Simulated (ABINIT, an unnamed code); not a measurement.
# LiHF2 (C2/m): G0W0 with ABINIT, start to end, part 3 of 3

How does a plane-wave GW calculation on LiHF2 (C2/m) run from the first input to the gap?

ABINIT 10.8.3.22 (patched build); PBEsol and many-body steps on it, plane waves. Known limits of the many-body steps: not at the basis limit; coarse k mesh.

So far. Step 3 (Bands along the symmetry lines): The gap is 8.408 eV, +0.003 eV from the run before at this level. Step 4 (Empty states on the mesh, 4×4×2 mesh, 29 bands): On this mesh the gap is 8.408 eV.

## (5) Screening, 4×4×2 mesh, 25 bands, screening to 98 eV

The RPA dielectric matrix is built and inverted for each q.

This step: RPA screening on PBEsol, plane waves, norm-conserving pseudopotentials.

Contents of run.abi:

```
acell 3*1.0 Angstrom
rprim 
  2.547496000000 -1.534899000000 0.000000000000
  2.547496000000 1.534899000000 0.000000000000
  -2.526944000000 -0.000000000000 4.201520000000
ntypat 3
znucl 3 1 9
natom 4
typat 1 2 3 3
xred 
  0.000000000000 0.000000000000 0.000000000000
  0.000000000000 0.000000000000 0.500000000000
  0.209803000000 0.209803000000 0.750702000000
  0.790197000000 0.790197000000 0.249298000000
pp_dirpath "pseudos"
pseudos "Li.upf, H.upf, F.upf"
ecut 36
ngkpt 4 4 2
nshiftk 1
shiftk 0 0 0
kptopt 1
chksymbreak 0
istwfk *1
occopt 1
irdwfk 1
optdriver 3
nband 25
ecuteps 3.6
inclvkb 2
awtr 1
symchi 1
indata_prefix "in"
outdata_prefix "out"
tmpdata_prefix "tmp"
```

Launch:

```console
> abinit run.abi > log
```

Numbers of over 12 decimals in the logs are rounded to 6 here.

The program printed:

```text
.Version 10.8.3.22 of ABINIT. v10.8.2 released Aug 2026.

 Symmetries : space group C2/m (# 12); Bravais mC (1-face-center monocl.)
[... echo of the input left out ...]
== DATASET  1 ==================================================================
-   mpi_nproc: 1, omp_nthreads: -1 (-1 if OMP is not activated)

--- !DatasetInfo
iteration_state: {dtset: 1, }
dimensions: {natom: 4, nkpt: 14, mband: 25, nsppol: 1, nspinor: 1, nspden: 1, mpw: 2327, }
cutoff_energies: {ecut:  36.0, pawecutdg:  -1.0, }
electrons: {nelect:   1.80000000E+01, charge:   0.00000000E+00, occopt:   1.00000000E+00, tsmear:   1.00000000E-02, }

 SCREENING: Calculation of the susceptibility and dielectric matrices

 Based on a program developped by R.W. Godby, V. Olevano, G. Onida, and L. Reining.
 Incorporated in ABINIT by V. Olevano, G.-M. Rignanese, and M. Torrent.
.Using double precision arithmetic ; gwpc =  8

[... cell and pseudopotentials left out ...]
--------------------------------------------------------------------------------

 ==== K-mesh for the wavefunctions ====
 Number of points in the irreducible wedge :    14
[... list of points left out ...]
 Together with  4 symmetry operations and time-reversal symmetry
 yields    32 points in the full Brillouin Zone.

 ==== Q-mesh for the screening function ====
 Number of points in the irreducible wedge :    14
[... list of points left out ...]
 Together with  4 symmetry operations and time-reversal symmetry
 yields    32 points in the full Brillouin Zone.

 setmesh: FFT mesh size selected  =    18x   18x   30
          total number of points  =         9720

 vcoul_init : cutoff-mode = AUXILIARY_FUNCTION
 q-points for optical limit:   1
     1)      0.000010    0.000020    0.000030

- screening: taking advantage of time-reversal symmetry
- Maximum band index for partially occupied states nbvw = 9
- Remaining bands to be divided among processors   nbcw = 16
- Number of bands treated by each node ~16

 Number of electrons calculated from density =   18.0000; Expected =   18.0000
 average of density, n =  0.081179
 r_s =    1.4327
 omega_plasma =   27.4839 [eV]

 calculating chi0 at frequencies [eV] :
  1    0.000000E+00    0.000000E+00
  2    0.000000E+00    2.748392E+01

--------------------------------------------------------------------------------
  q-point number  1        q = ( 0.000000, 0.000000, 0.000000) [r.l.u.]
--------------------------------------------------------------------------------
[... chi0 elements left out ...]
 For q-point:  0.000010 0.000020 0.000030
  dielectric constant =   2.0426
  dielectric constant without local fields =   2.1243

  Average fulfillment of the sum rule on Im[epsilon] for q-point    1 :     24.52  [%]
[... wings left out ...]
  q-point number  2        q = ( 0.250000, 0.000000, 0.000000) [r.l.u.]
--------------------------------------------------------------------------------
[... chi0 elements left out ...]
  Average fulfillment of the sum rule on Im[epsilon] for q-point    2 :     37.73  [%]

 [... 12 further q-points ...]
```

Numbers from this step:

```yaml
eps_infinity_with_local_fields_on_this_mesh_along_the_program_s_q_direction: 2.043
the_same_without_local_fields: 2.124
plasma_frequency: 27.48 eV
plane_waves_in_the_screening_matrix: 81
```

Local fields lower ε∞ by 4 %. On a Γ-centred mesh this coarse the value itself is usually too large, while a short band sum pulls it down.

## (6) Self-energy, 4×4×2 mesh, 25 bands, screening to 98 eV

The self-energy is evaluated for the states that the input lists, and the levels follow from it, in one-shot runs by the linearised quasiparticle equation.

This step: G0W0 on PBEsol, plane waves, norm-conserving pseudopotentials.

Edit run.abi of step 5 so:

```diff
@@ -25,8 +25,17 @@
 irdwfk 1
-optdriver 3
+optdriver 4
 nband 25
+gwcalctyp 0
+ecutsigx 36
+symsigma 1
+nkptgw 2
+kptgw 
+  0.0000000000 0.0000000000 0.5000000000
+  0.0000000000 0.0000000000 0.0000000000
+bdgw 
+  8 11
+  8 11
 ecuteps 3.6
-inclvkb 2
-awtr 1
-symchi 1
+irdscr 1
+ppmodel 1
 indata_prefix "in"
```

Launch:

```console
> abinit run.abi > log
```

The program printed:

```text
.Version 10.8.3.22 of ABINIT. v10.8.2 released Aug 2026.

 Symmetries : space group C2/m (# 12); Bravais mC (1-face-center monocl.)
[... echo of the input left out ...]
== DATASET  1 ==================================================================
-   mpi_nproc: 1, omp_nthreads: -1 (-1 if OMP is not activated)

--- !DatasetInfo
iteration_state: {dtset: 1, }
dimensions: {natom: 4, nkpt: 14, mband: 25, nsppol: 1, nspinor: 1, nspden: 1, mpw: 2327, }
cutoff_energies: {ecut:  36.0, pawecutdg:  -1.0, }
electrons: {nelect:   1.80000000E+01, charge:   0.00000000E+00, occopt:   1.00000000E+00, tsmear:   1.00000000E-02, }

 SIGMA: Calculation of the GW corrections

 Based on a program developped by R.W. Godby, V. Olevano, G. Onida, and L. Reining.
 Incorporated in ABINIT by V. Olevano, G.-M. Rignanese, and M. Torrent.
.Using double precision arithmetic ; gwpc =  8

[... cell and pseudopotentials left out ...]
--------------------------------------------------------------------------------

 ==== K-mesh for the wavefunctions ====
 Number of points in the irreducible wedge :    14
[... list of points left out ...]
 Together with  4 symmetry operations and time-reversal symmetry
 yields    32 points in the full Brillouin Zone.

 ==== Q-mesh for screening function ====
 Number of points in the irreducible wedge :    14
[... list of points left out ...]
 Together with  4 symmetry operations and time-reversal symmetry
 yields    32 points in the full Brillouin Zone.

 vcoul_init : cutoff-mode = AUXILIARY_FUNCTION
 q-points for optical limit:   1
     1)      0.000010    0.000020    0.000030
 setmesh: FFT mesh size selected  =    27x   27x   45
          total number of points  =        32805

 Number of electrons calculated from density =   18.0000; Expected =   18.0000
 average of density, n =  0.081179
 r_s =    1.4327
 omega_plasma =   27.4839 [eV]

 === KS Band Gaps ===
  >>>> For spin  1
   Minimum direct gap =   8.5313 [eV], located at k-point      :   0.0000  0.0000  0.0000
   Fundamental gap    =   8.4081 [eV], Top of valence bands at :   0.0000  0.0000  0.5000
                                       Bottom of conduction at :   0.0000  0.0000  0.0000
 SIGMA fundamental parameters:
 PLASMON POLE MODEL  1
 number of plane-waves for SigmaX                 2327
 number of plane-waves for SigmaC and W             81
 number of plane-waves for wavefunctions          2327
 number of bands                                    25
 number of independent spin polarizations            1
 number of spinorial components                      1
 number of k-points in IBZ                          14
 number of q-points in IBZ                          14
 number of symmetry operations                       4
 number of k-points in BZ                           32
 number of q-points in BZ                           32
 number of frequencies for dSigma/dE                 9
 frequency step for dSigma/dE [eV]                0.25
 number of omega for Sigma on real axis              0
 max omega for Sigma on real axis  [eV]           0.00
 zcut for avoiding poles [eV]                     0.10

 EPSILON^-1 parameters (SCR file):
 dimension of the eps^-1 matrix on file             81
 dimension of the eps^-1 matrix used                81
 number of plane-waves for wavefunctions          2327
 number of bands                                    25
 number of q-points in IBZ                          14
 number of frequencies                               2
 number of real frequencies                          1
 number of imag frequencies                          1

 matrix elements of self-energy operator (all in [eV])

 Perturbative Calculation

--- !SelfEnergy_ee
iteration_state: {dtset: 1, }
kpoint     : [   0.000,    0.000,    0.500, ]
spin       : 1
KS_gap     :    9.591
QP_gap     :   14.271
Delta_QP_KS:    4.680
data: !SigmaeeData |
     Band     E0 <VxcDFT>   SigX SigC(E0)      Z dSigC/dE  Sig(E)    E-E0       E
        8  -2.711 -22.449 -30.373   4.934   0.832  -0.202 -24.936  -2.487  -5.198
        9  -2.601 -22.716 -30.636   4.885   0.833  -0.200 -25.245  -2.529  -5.129
       10   6.990 -10.436  -5.691  -2.349   0.898  -0.113  -8.285   2.151   9.141
       11   9.683 -11.936  -6.668  -2.492   0.892  -0.121  -9.460   2.476  12.158

--- !SelfEnergy_ee
iteration_state: {dtset: 1, }
kpoint     : [   0.000,    0.000,    0.000, ]
spin       : 1
KS_gap     :    8.531
QP_gap     :   12.755
Delta_QP_KS:    4.224
data: !SigmaeeData |
     Band     E0 <VxcDFT>   SigX SigC(E0)      Z dSigC/dE  Sig(E)    E-E0       E
        8  -2.809 -22.503 -30.483   4.888   0.833  -0.201 -25.077  -2.574  -5.384
        9  -2.724 -23.300 -30.563   4.632   0.836  -0.197 -25.498  -2.198  -4.922
       10   5.807 -10.780  -6.129  -2.400   0.900  -0.111  -8.755   2.026   7.833
       11  10.146  -8.563  -3.435  -2.594   0.904  -0.106  -6.272   2.291  12.438

== END DATASET(S) ==============================================================
================================================================================

 -outvars: echo values of variables after computation  --------
           etotal      0.0000000000E+00
            nband          25
             nkpt          14
          spgroup          12
 [... the other variables as echoed above ...]

 Calculation completed.
```

Hardware: 1 MPI rank.

Numbers from this step:

```
G0W0 gap on the points computed              : 12.75 eV
starting gap on the mesh                     : 8.408 eV
k of the valence top                         : 0, 0, 0
k of the conduction bottom                   : 0, 0, 0
Z at the valence top                         : 0.836
Z at the conduction bottom                   : 0.9
least direct G0W0 gap on the computed points : 12.75 eV
```

The gap on the mesh goes from 8.41 eV to 12.75 eV, a correction of +4.35 eV.

Limits: finite bands, cutoff and mesh; coarse k mesh. v1 is the top filled band, c1 the lowest empty one. The levels before and after the correction (eV, zero at the valence-band top of each column):

```csv
,conduction bottom,valence top
Kohn-Sham,8.41,0.00
G0W0,12.76,0.00
```

```csv
,level,energy (eV)
Kohn-Sham,Γ v2,-0.209
Kohn-Sham,Γ v1,-0.123
Kohn-Sham,Γ c1,8.408
Kohn-Sham,Γ c2,12.747
G0W0,Γ v2,-0.462
G0W0,Γ v1,0.000
G0W0,Γ c1,12.755
G0W0,Γ c2,17.360
```

## (8) Summary of results

| Quantity | Value |
| --- | --- |
| PBEsol gap | 8.40 eV, indirect |
| G0W0 gap on the mesh | 12.75 eV |
| GW settings | 4×4×2 mesh, 25 bands, screening to 98 eV, Godby-Needs plasmon pole |
| known limits | not at the basis limit; coarse k mesh |

In words: G0W0 moves the gap on the mesh from 8.41 eV to 12.75 eV (+4.35 eV), with Z of 0.84 and 0.90 at the edges. Local fields lower the RPA ε∞ on this mesh from 2.12 to 2.04; a Γ-centred mesh this coarse tends to raise both, most where the direct gap is narrow, while a short band sum lowers them. Only 2 of the mesh's irreducible points were corrected, so a valley elsewhere could overtake. The dearest step here is «ground state». Bands and cutoff are finite, so the gap is not at the basis limit. The miss can reach some tenths of an eV and take either sign; the mesh is an error of its own. In the G0W0 run levels were corrected at 2 k points alone, so a gap called «on the mesh» is the least over those, and an edge elsewhere would be missed. The 4×4×2 mesh is coarse for this cell, which bears on the long-range parts of exchange and screening.

[Paths, hosts, dates, memory and timing lines, banners, echoed tables and standing remarks are left out of the program output.]

[Logs are printed without paths, hosts, clocks, repeated set-up lines and the standing remarks that a program may print on its own settings, such as how far it seeks lower states.]

[Runs of the session that timed out or met a known fault of the program may be left out.]

[Hosts, paths, dates, database ids (printed as entryN), source tags and the programs' standing remarks are cut or masked in the printed files.]

[G0W0 gaps are taken among the corrected bands and points alone; a level outside them can change the order at an edge.]

[Where the unnamed code stands beside ABINIT at settings called matched, ABINIT's density can come from a denser mesh and the files from another edition; pairs whose starting gaps differed by over 0.03 eV were left out, so agreement reads better than it is.]
